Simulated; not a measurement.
## P_Si in SiC (F-43m), charge −1

How does the lattice of SiC (F-43m) respond to P_Si at charge −1, and which states lie at the filling edge? The model is a cell of 54 host atoms with 1 Si taken out and 1 P put in.

Method: plane-wave PAW DFT, r2SCAN; relaxation and single points of a defect supercell at fixed charge in a uniform background.

### 1. The structure

The cell holds 54 atoms: 26 Si, 27 C and 1 P. Its edges and angles: a = 9.242 Å, b = 9.242 Å, c = 9.242 Å, α = 60.0°, β = 60.0°, γ = 60.0°. It derives from SiC (space group F-43m). Nearest the centre at fractional (0.333, 0.667, 0.667): P35 at 0.00 Å, C30 at 1.89 Å, C34 at 1.89 Å, C36 at 1.89 Å, C18 at 1.89 Å, Si25 at 3.08 Å, Si23 at 3.08 Å, Si13 at 3.08 Å. The cell carries charge −1.

Coordinates:

```xyz
54
Lattice="0.0000 6.5349 6.5349 6.5349 0.0000 6.5349 6.5349 6.5349 0.0000" Properties=species:S:1:pos:R:3 pbc="T T T"
Si    0.0000    0.0000    0.0000
C     1.0891    1.0891    1.0891
Si    2.1783    2.1783    0.0000
C     3.2674    3.2674    1.0891
Si    4.3566    4.3566    0.0000
C     5.4457    5.4457    1.0891
Si    2.1783    0.0000    2.1783
C     3.2674    1.0891    3.2674
Si    4.3566    2.1783    2.1783
C     5.4457    3.2674    3.2674
Si    6.5349    4.3566    2.1783
C     7.6240    5.4457    3.2674
Si    4.3566    0.0000    4.3566
C     5.4457    1.0891    5.4457
Si    6.5349    2.1783    4.3566
C     7.6240    3.2674    5.4457
Si    8.7132    4.3566    4.3566
C     9.8023    5.4457    5.4457
Si    0.0000    2.1783    2.1783
C     1.0891    3.2674    3.2674
Si    2.1783    4.3566    2.1783
C     3.2674    5.4457    3.2674
Si    4.3566    6.5349    2.1783
C     5.4457    7.6240    3.2674
Si    2.1783    2.1783    4.3566
C     3.2674    3.2674    5.4457
Si    4.3566    4.3566    4.3566
C     5.4457    5.4457    5.4457
Si    6.5349    6.5349    4.3566
C     7.6240    7.6240    5.4457
Si    4.3566    2.1783    6.5349
C     5.4457    3.2674    7.6240
Si    6.5349    4.3566    6.5349
C     7.6240    5.4457    7.6240
P     8.7132    6.5349    6.5349
C     9.8023    7.6240    7.6240
Si    0.0000    4.3566    4.3566
C     1.0891    5.4457    5.4457
Si    2.1783    6.5349    4.3566
C     3.2674    7.6240    5.4457
Si    4.3566    8.7132    4.3566
C     5.4457    9.8023    5.4457
Si    2.1783    4.3566    6.5349
C     3.2674    5.4457    7.6240
Si    4.3566    6.5349    6.5349
C     5.4457    7.6240    7.6240
Si    6.5349    8.7132    6.5349
C     7.6240    9.8023    7.6240
Si    4.3566    4.3566    8.7132
C     5.4457    5.4457    9.8023
Si    6.5349    6.5349    8.7132
C     7.6240    7.6240    9.8023
Si    8.7132    8.7132    8.7132
C     9.8023    9.8023    9.8023
```

The host's dielectric constants go in as inputs: 7.06 for the electrons alone, 10.43 with the ions, computed on the host (DFPT, PBEsol, on the r2SCAN cell), and a cell off the functional's own equilibrium shifts the ionic part.

The cell's shortest repeat is 9.2 Å.

### 2. Relaxation, r2SCAN

Each atom starts 0.05 Å or so off its site in a random direction: a symmetric start keeps its symmetry, and would miss off-centre moves and Jahn–Teller distortions. Forces are taken on a 2×2×2 shifted mesh. The cell holds 1 electron more than the neutral one, with a uniform background that keeps it neutral on the whole.

The input, qm1.relax/input.yaml:

```yaml
crystal:
  lattice:
    - [0.0, 2.17829624, 2.17829624]
    - [2.17829624, 0.0, 2.17829624]
    - [2.17829624, 2.17829624, 0.0]
  atoms:
    - { symbol: Si, position: [0.0, 0.0, 0.0] }
    - { symbol: C, position: [0.25, 0.25, 0.25] }
  supercell: [3, 3, 3]
  defects: [{ substitution: { at: 34, symbol: P } }]
total_charge: -1
basis:
  ecutwfc: 500
  xc_grid: 2
hamiltonian:
  xc: r2scan
  pseudopotentials: { kind: paw, paw: { folder: soft_1 } }
kpoints:
  mp_grid: { grid: [2, 2, 2], shift: [0.5, 0.5, 0.5] }
scf:
  occupations: { method: fixed }
  max_iter: 60
output:
  forces: true
  charged_corrections: { epsilon: 7.06, static_epsilon: 10.43 }
relax:
  f_tol: 0.02
  max_steps: 80
  random_displacement: { amplitude: 0.05, seed: 6994 }
checkpoint:
  write: "../qm1.relax.run"
  compress: false
  write_wavefunctions: true
  write_every: 100000
```

The run is started by

```bash
> dft run input.yaml --threads 4 --pin off --max-ram 7536MiB --backend cpu --events-out ev --progress --plain --runs-dir out
```

Numbers of over 12 decimals in the logs are rounded to 6 here.

Output:

```text
[... repeated set-up lines and file paths are left out, and long positions are rounded to six places ...]
Engine: dft, aarch64-unknown-linux-gnu
Pseudopotentials: kind: paw
Pseudopotential: Si, paw, valence charge 4, recommended cutoff 500 eV (meta_gga), soft_1/Si.paw
Pseudopotential: C, paw, valence charge 4, recommended cutoff 500 eV (meta_gga), soft_1/C.paw
Pseudopotential: P, paw, valence charge 5, recommended cutoff 500 eV (meta_gga), soft_1/P.paw
Functional definition: r2SCAN
  parameter k0 = 0.174
  parameter k1 = 0.065
  parameter a1 = 4.9479
  exchange = r2scan_x(k0 = k0, k1 = k1, a1 = a1)
  correlation = r2scan_c
Crystal: 54 atoms, lattice volume = 558.142 Å³
Basis set: ecut = 500 eV, 14163 PW (Γ), exchange–correlation on 144×144×144 points (8 copies of the dense FFT grid, shifted against one another)
Bands: 163, of which v1, the nominal top of the filled ones, is band 109 counted from 1 (108 counted from 0)
Symmetry: 1 space group operations
k-points: 4 of 8 (time reversal used)
Non-local potential: Si, projectors of the file, l = 0: 2, l = 1: 2, l = 2: 1
Non-local potential: C, projectors of the file, l = 0: 2, l = 1: 2, l = 2: 1
Non-local potential: P, projectors of the file, l = 0: 2, l = 1: 2, l = 2: 1
PAW form: soft (Blöchl's): semilocal exchange-correlation on the pseudo side does not see the compensation charge
PAW frozen core: Si, regenerated for the run's functional (the file was generated under x = pbe(κ = 0.804, μ = 0.219515), c = pbe(β = 0.066725))
PAW frozen core: C, regenerated for the run's functional (the file was generated under x = pbe(κ = 0.804, μ = 0.219515), c = pbe(β = 0.066725))
PAW frozen core: P, regenerated for the run's functional (the file was generated under x = pbe(κ = 0.804, μ = 0.219515), c = pbe(β = 0.066725))
PAW one-centre angular grid: Si, 302 points (default); XC on 160 Gauss nodes
PAW one-centre angular grid: C, 302 points (default); XC on 219 of its mesh's 2255 points in the sphere
PAW one-centre angular grid: P, 302 points (default); XC on 160 Gauss nodes
Initial density: superposition of atomic densities (chi_scale 0.1, normalization cell, long waves kept (reshape's long-wave potential 0.06 eV rms))
Initial wavefunctions: pseudopotential atomic-orbital guess
Functional: x = r2scan, c = r2scan; τ floored in thin density (d = 2e-4 eV/Å³)
SCF iter   1: F=—  HF=-24198.829844 eV  |F-HF|=—  |Δ(HF+E_count)|=         —  Δρ=1.30e-1  dr2=1.19e2  dr2_τ=1.36e1  ethr=3.10e-3  ⟨swp⟩=5.0  Hψ=2281  notcnv=0  defer=205
preconditioner: auto → Resta (q_TF=auto, 2.333 Å⁻¹)  ε∞=3.9  [insulator: Δε(μ)=0.057 eV  Ē_g=13.584 eV  n_scr=112 (ndim 8)  ℏωp=23.2 eV  f_vac=0.000  ε∞_Penn≈3.9]
SCF iter   2: F=—  HF=-24169.695523 eV  |F-HF|=—  |Δ(HF+E_count)|=    2.91e1  Δρ=4.86e-2  dr2=1.22e1  dr2_τ=1.31e0  ethr=3.10e-3  ⟨swp⟩=3.8  Hψ=1485  notcnv=0  defer=200
SCF iter   3: F=—  HF=-24170.166350 eV  |F-HF|=—  |Δ(HF+E_count)|=   4.71e-1  Δρ=1.85e-2  dr2=1.23e0  dr2_τ=4.09e-2  ethr=3.10e-3  ⟨swp⟩=2.8  Hψ=1008  notcnv=0  defer=204
SCF iter   4: F=—  HF=-24170.409826 eV  |F-HF|=—  |Δ(HF+E_count)|=   2.43e-1  Δρ=1.69e-3  dr2=1.67e-2  dr2_τ=1.81e-3  ethr=5.66e-4  ⟨swp⟩=3.0  Hψ=905  notcnv=0  defer=208
SCF iter   5: F=—  HF=-24170.410447 eV  |F-HF|=—  |Δ(HF+E_count)|=   6.21e-4  Δρ=5.14e-4  dr2=1.91e-3  dr2_τ=9.25e-5  ethr=7.66e-6  ⟨swp⟩=4.0  Hψ=812  notcnv=0  defer=208
SCF iter   6: F=—  HF=-24170.410520 eV  |F-HF|=—  |Δ(HF+E_count)|=   7.32e-5  Δρ=1.30e-4  dr2=9.66e-5  dr2_τ=6.63e-6  ethr=8.78e-7  ⟨swp⟩=2.0  Hψ=846  notcnv=0  defer=208
SCF iter   7: F=—  HF=-24170.410558 eV  |F-HF|=—  |Δ(HF+E_count)|=   3.82e-5  Δρ=4.38e-5  dr2=1.50e-5  dr2_τ=1.02e-6  ethr=4.59e-9  ⟨swp⟩=5.2  Hψ=2305  notcnv=0
SCF iter   8: F=-24170.410558 eV  HF=-24170.410558 eV  |F-HF|=7.53e-8  |Δ(HF+E_count)|=   2.85e-7  Δρ=1.12e-5  dr2=7.65e-7  dr2_τ=5.27e-8  ethr=4.59e-9  ⟨swp⟩=4.5  Hψ=1886  notcnv=0
SCF 1 converged in 8 iterations: F = -24170.410558 eV  dr2 = 7.65e-7
  greatest PAW one-centre occupation: 0.742 electrons in one spin orbital (limit 2), on the P atom at site 34 (counted from 0), in its partial waves of l = 0
relax step   1: F+E_penalty+E_count = -24170.41055838 eV  Δ(F+E_penalty+E_count) = +0.000e0 eV  max|allowed force component| = 2.311e0 eV/Å  Δτ_max = 0.0000 Å  (8 SCF iters, dr2 threshold 1.00e-5 eV, accepted)
[... the SCF cycles and remarks between the steps are left out from here to the last step ...]
relax step   2: F+E_penalty+E_count = -24171.97421818 eV  Δ(F+E_penalty+E_count) = -1.564e0 eV  max|allowed force component| = 1.382e0 eV/Å  Δτ_max = 0.0520 Å  (5 SCF iters, dr2 threshold 1.00e-4 eV, accepted)
relax step   3: F+E_penalty+E_count = -24172.52185772 eV  Δ(F+E_penalty+E_count) = -5.476e-1 eV  max|allowed force component| = 2.475e-1 eV/Å  Δτ_max = 0.0654 Å  (5 SCF iters, dr2 threshold 1.00e-4 eV, accepted)
relax step   4: F+E_penalty+E_count = -24172.53442789 eV  Δ(F+E_penalty+E_count) = -1.257e-2 eV  max|allowed force component| = 1.845e-1 eV/Å  Δτ_max = 0.0149 Å  (5 SCF iters, dr2 threshold 3.83e-6 eV, accepted)
relax step   5: F+E_penalty+E_count = -24172.53794885 eV  Δ(F+E_penalty+E_count) = -3.521e-3 eV  max|allowed force component| = 5.877e-2 eV/Å  Δτ_max = 0.0105 Å  (4 SCF iters, dr2 threshold 2.13e-6 eV, accepted)
relax step   6: F+E_penalty+E_count = -24172.53889837 eV  Δ(F+E_penalty+E_count) = -9.495e-4 eV  max|allowed force component| = 5.326e-2 eV/Å  Δτ_max = 0.0039 Å  (5 SCF iters, accepted)
relax step   7: F+E_penalty+E_count = -24172.53911579 eV  Δ(F+E_penalty+E_count) = -2.174e-4 eV  max|allowed force component| = 7.404e-2 eV/Å  Δτ_max = 0.0108 Å  (6 SCF iters, accepted)
relax step   8: F+E_penalty+E_count = -24172.54018151 eV  Δ(F+E_penalty+E_count) = -1.066e-3 eV  max|allowed force component| = 3.729e-2 eV/Å  Δτ_max = 0.0050 Å  (3 SCF iters, dr2 threshold 4.50e-6 eV, accepted)
relax step   9: F+E_penalty+E_count = -24172.54066729 eV  Δ(F+E_penalty+E_count) = -4.858e-4 eV  max|allowed force component| = 2.417e-2 eV/Å  Δτ_max = 0.0019 Å  (5 SCF iters, accepted)
relax step  10: F+E_penalty+E_count = -24172.53980990 eV  Δ(F+E_penalty+E_count) = +8.574e-4 eV  max|allowed force component| = 7.667e-2 eV/Å  Δτ_max = 0.0074 Å  (6 SCF iters, rejected (line search))
SCF iter   1: F=—  HF=-24172.541386 eV  |F-HF|=—  |Δ(HF+E_count)|=         —  Δρ=3.40e-4  dr2=8.61e-4  dr2_τ=4.14e-4  ethr=3.63e-6  ⟨swp⟩=5.0  Hψ=1307  notcnv=0  defer=208
SCF iter   2: F=—  HF=-24172.541316 eV  |F-HF|=—  |Δ(HF+E_count)|=   7.01e-5  Δρ=1.76e-4  dr2=1.91e-4  dr2_τ=1.50e-6  ethr=3.95e-7  ⟨swp⟩=2.5  Hψ=982  notcnv=0  defer=208
SCF iter   3: F=—  HF=-24172.541273 eV  |F-HF|=—  |Δ(HF+E_count)|=   4.26e-5  Δρ=3.43e-5  dr2=7.16e-6  dr2_τ=3.15e-7  ethr=8.75e-8  ⟨swp⟩=2.0  Hψ=795  notcnv=0  defer=199
SCF iter   4: F=—  HF=-24172.541058 eV  |F-HF|=—  |Δ(HF+E_count)|=   2.15e-4  Δρ=9.96e-6  dr2=5.64e-7  dr2_τ=3.01e-8  ethr=3.29e-9  ⟨swp⟩=2.0  Hψ=854  notcnv=0  defer=193
SCF iter   5: F=-24172.541058 eV  HF=-24172.541059 eV  |F-HF|=3.53e-8  |Δ(HF+E_count)|=   2.68e-7  Δρ=3.37e-6  dr2=7.41e-8  dr2_τ=1.03e-8  ethr=4.59e-11  ⟨swp⟩=5.0  Hψ=2299  notcnv=0
SCF 11 converged in 5 iterations: F = -24172.541058 eV  dr2 = 7.41e-8
relax step  11: F+E_penalty+E_count = -24172.54105848 eV  Δ(F+E_penalty+E_count) = -3.912e-4 eV  max|allowed force component| = 1.326e-2 eV/Å  Δτ_max = 0.0033 Å  (5 SCF iters, accepted)
NSCF: frozen V_eff on 4 k-points
the band table was solved once a step of the walk had ended and its energy, with any forces and stress, was formed, with the checks that follow a solve (3808 applications of the Hamiltonian). They found nothing against the state; [...]
iter 1 solved again at ethr=3.40e-11 eV; its pass at ethr=3.10e-3 eV (dr2=7.41e-8 eV) is discarded
SCF iter   1: F=—  HF=-24172.541059 eV  |F-HF|=—  |Δ(HF+E_count)|=         —  Δρ=3.37e-6  dr2=7.40e-8  dr2_τ=1.03e-8  ethr=3.40e-11  ⟨swp⟩=1.0  Hψ=1820  notcnv=0
SCF iter   2: F=-24172.541059 eV  HF=-24172.541059 eV  |F-HF|=2.64e-9  |Δ(HF+E_count)|=   9.47e-9  Δρ=1.27e-6  dr2=9.26e-9  dr2_τ=8.64e-10  ethr=3.40e-11  ⟨swp⟩=4.0  Hψ=1798  notcnv=0
SCF 12 converged in 2 iterations: F = -24172.541059 eV  dr2 = 9.26e-9
NSCF: frozen V_eff on 4 k-points
the band table was solved once a step of the walk had ended and its energy, with any forces and stress, was formed, with the checks that follow a solve (2491 applications of the Hamiltonian). They found nothing against the state; [...]
SCF converged after 2 iterations
Free energy (F): -24172.541059 eV
Harris-Foulkes:  -24172.541059 eV  (|F-HF|=2.64e-9)
Internal energy: -24172.541059 eV  (E = F + TS)
E sigma→0 (E₀):  -24172.541059 eV
Fermi energy:    12.076590 eV
--- Per-component energies (eV) ---
  E_band       = 693.690489
  E_kinetic    = 3652.278046
  E_local      = -2582.300115  (includes V_loc(G=0)·N_el)
  E_nonlocal   = 1197.607233
  E_hartree    = 872.142264
  E_xc         = -2763.287284
  E_vxc        = -3209.359748  (∫ρ·V_xc dr)
  E_paw        = -16785.283381  (= ΣΔE_a)
  E_vpaw       = -258.963395  (= ΣTr[D̂ρ^β])
  E_aug_tail   = 0.000376  (compensation charges beyond the density's cutoff)
  E_vtau       = 150.143613  (kinetic-family band-sum trace: ∫τ·v_τ [+ j·A + Jᵃ·Aᵃ] dr)
  E_ewald      = -7760.951202
  E_core_change = -2.746998  (= ΣΔE_core)
  E_smearing   = -0.000000  (= −TS)
  E_closure    = 0.000000  (closes the sum)
  E_deformation_potential = -18.063807  (in the stress; not in F)
  Σ components = -24172.541059   (vs F -24172.541059, Δ=0.00e0)
--- Forces (eV/Å), atoms counted from 1 ---
  atom   1  Si     0.00387063     0.00370475    -0.00051202
  atom   2  C     -0.00174424     0.00185282     0.00149304
  [... 2 atoms left out ...]
  atom   5  Si    -0.00632797     0.00165150    -0.00317233
  [... 7 atoms left out ...]
  atom  13  Si    -0.00440285    -0.00325067     0.00459053
  [... 4 atoms left out ...]
  atom  18  C     -0.00039668     0.00772207    -0.00092327
  [... 4 atoms left out ...]
  atom  23  Si     0.00544679    -0.00430629     0.00281042
  [... 6 atoms left out ...]
  atom  30  C      0.00155943    -0.00402978     0.00088386
  atom  31  Si     0.00723779     0.00345045     0.00089895
  [... 2 atoms left out ...]
  atom  34  C     -0.00346761     0.00315482    -0.00127707
  atom  35  P      0.01030586    -0.01317026     0.00000563
  atom  36  C     -0.00134478     0.00246067    -0.00698834
  [... 16 atoms left out ...]
  atom  53  Si     0.00282924     0.00563315     0.00392646
  [... 1 atom left out ...]
  max |Σ_I F_I| component: 6.93e-3 eV/Å
--- Charged-cell corrections in eV (Makov–Payne, q = -1.000 e, ε = 10.430) ---
  F (periodic)     = -24172.541059  (uncorrected; the corrections below are reported, never added to it)
  E_corr1          = +0.242156  (monopole, q²α_M/2εL)
  F Makov-Payne    = -24172.298902  (F + E_corr1; no measured alignment; for a localised charge, not one spread in a band: unchecked)
  no potential alignment in this run, which stands beside a crystal: run the host's input off dft write-host-input, and read the two finished runs by dft place-levels (neither reads a slab, a wire or a sheet, whose cell leaves a vacuum)
--- Band table (eV) ---
  k-point 0: bands = ["-7.0456", "-6.0133", "-5.3602", "-4.9215", [... 155 left out ...] "17.8080", "18.2576", "18.2578", "18.3857"]
  k-point 1: bands = ["-6.8669", "-6.1094", "-5.7340", "-5.3733", [... 155 left out ...] "17.9157", "17.9373", "17.9699", "18.1060"]
  [... further k-points left out ...]
--- Relaxed structure (11 steps of the walk, 10 accepted, 0 SCFs on fresh bases) ---
  F+E_penalty+E_count = -24172.54105848 eV   max|allowed force component| = 1.326e-2 eV/Å
  atoms:
    - { symbol: Si, position: [0.000145, -0.000236, -0.000997] }
    - { symbol: C, position: [0.083773, 0.082936, 0.082173] }
    [... 2 atoms left out ...]
    - { symbol: Si, position: [0.000686, 0.001830, 0.664706] }
    [... 7 atoms left out ...]
    - { symbol: Si, position: [0.000715, 0.665454, 0.001043] }
    [... 4 atoms left out ...]
    - { symbol: C, position: [0.090246, 0.747683, 0.746878] }
    [... 4 atoms left out ...]
    - { symbol: Si, position: [0.332007, 0.001993, 0.664077] }
    [... 6 atoms left out ...]
    - { symbol: C, position: [0.414867, 0.423063, 0.746910] }
    - { symbol: Si, position: [0.332007, 0.664822, 0.001213] }
    [... 2 atoms left out ...]
    - { symbol: C, position: [0.414841, 0.747669, 0.422324] }
    - { symbol: P, position: [0.332946, 0.665645, 0.664954] }
    - { symbol: C, position: [0.414196, 0.747025, 0.746208] }
    [... 16 atoms left out ...]
    - { symbol: Si, position: [0.669177, 0.664815, 0.664058] }
    [... 1 atom left out ...]
```

Run time: 3.8 min. Hardware: 4 threads of Arm Neoverse V1, shared host; peak memory 2.7 GiB; 15 min of CPU time.

Step by step:

```
step  energy less that of the first step (eV)  largest force component (eV/Å)
   1                                   0.0000                          2.3111
   2                                  -1.5637                          1.3821
   3                                  -2.1113                          0.2475
   4                                  -2.1239                          0.1845
   5                                  -2.1274                          0.0588
   6                                  -2.1283                          0.0533
   7                                  -2.1286                          0.0740
   8                                  -2.1296                          0.0373
   9                                  -2.1301                          0.0242
  10                                  -2.1293                          0.0767
  11                                  -2.1305                          0.0133
```

Relaxation step 10 was tried and not accepted.

The atoms that moved most (Å, from the sites as typed, ahead of the random displacement, the mean shift of all atoms taken out):

```
atom      dx      dy      dz  length
 C36  -0.035  -0.036  -0.035   0.061
 C34   0.030   0.030  -0.027   0.051
 C18  -0.027   0.030   0.030   0.051
 C30   0.030  -0.027   0.030   0.051
Si17  -0.022  -0.003  -0.003   0.022
Si33  -0.003  -0.003  -0.022   0.022
Si29  -0.003  -0.022  -0.002   0.022
Si53  -0.020   0.005   0.005   0.022
```

The largest force component ends at 0.0133 eV/Å, within the tolerance of 0.02 eV/Å. The energy fell by 2.13 eV, counted from the randomly displaced start.

Neighbours of P35 at the end:

```
atom  distance (Å)
 C30         1.831
 C34         1.831
 C18         1.831
 C36         1.840
Si29         3.072
Si33         3.072
Si17         3.072
Si47         3.087
Si25         3.087
Si51         3.088
Si13         3.088
Si21         3.088
 Si5         3.089
Si53         3.099
Si31         3.099
Si23         3.100
```

(Continued in part 2 of 2.)

[Logs are printed without paths, hosts, clocks, repeated set-up lines and the standing remarks that a program may print on its own settings, such as how far it seeks lower states.]

[Hosts, paths, dates, database ids (printed as entryN), source tags and the programs' standing remarks are cut or masked in the printed files.]

[A defect's name tells the site on which it was built; relaxed atoms can leave that site.]

[For some hosts the program warned that the k-mesh of the response run may be too coarse for force constants and the static dielectric constant; such warnings are not shown here.]
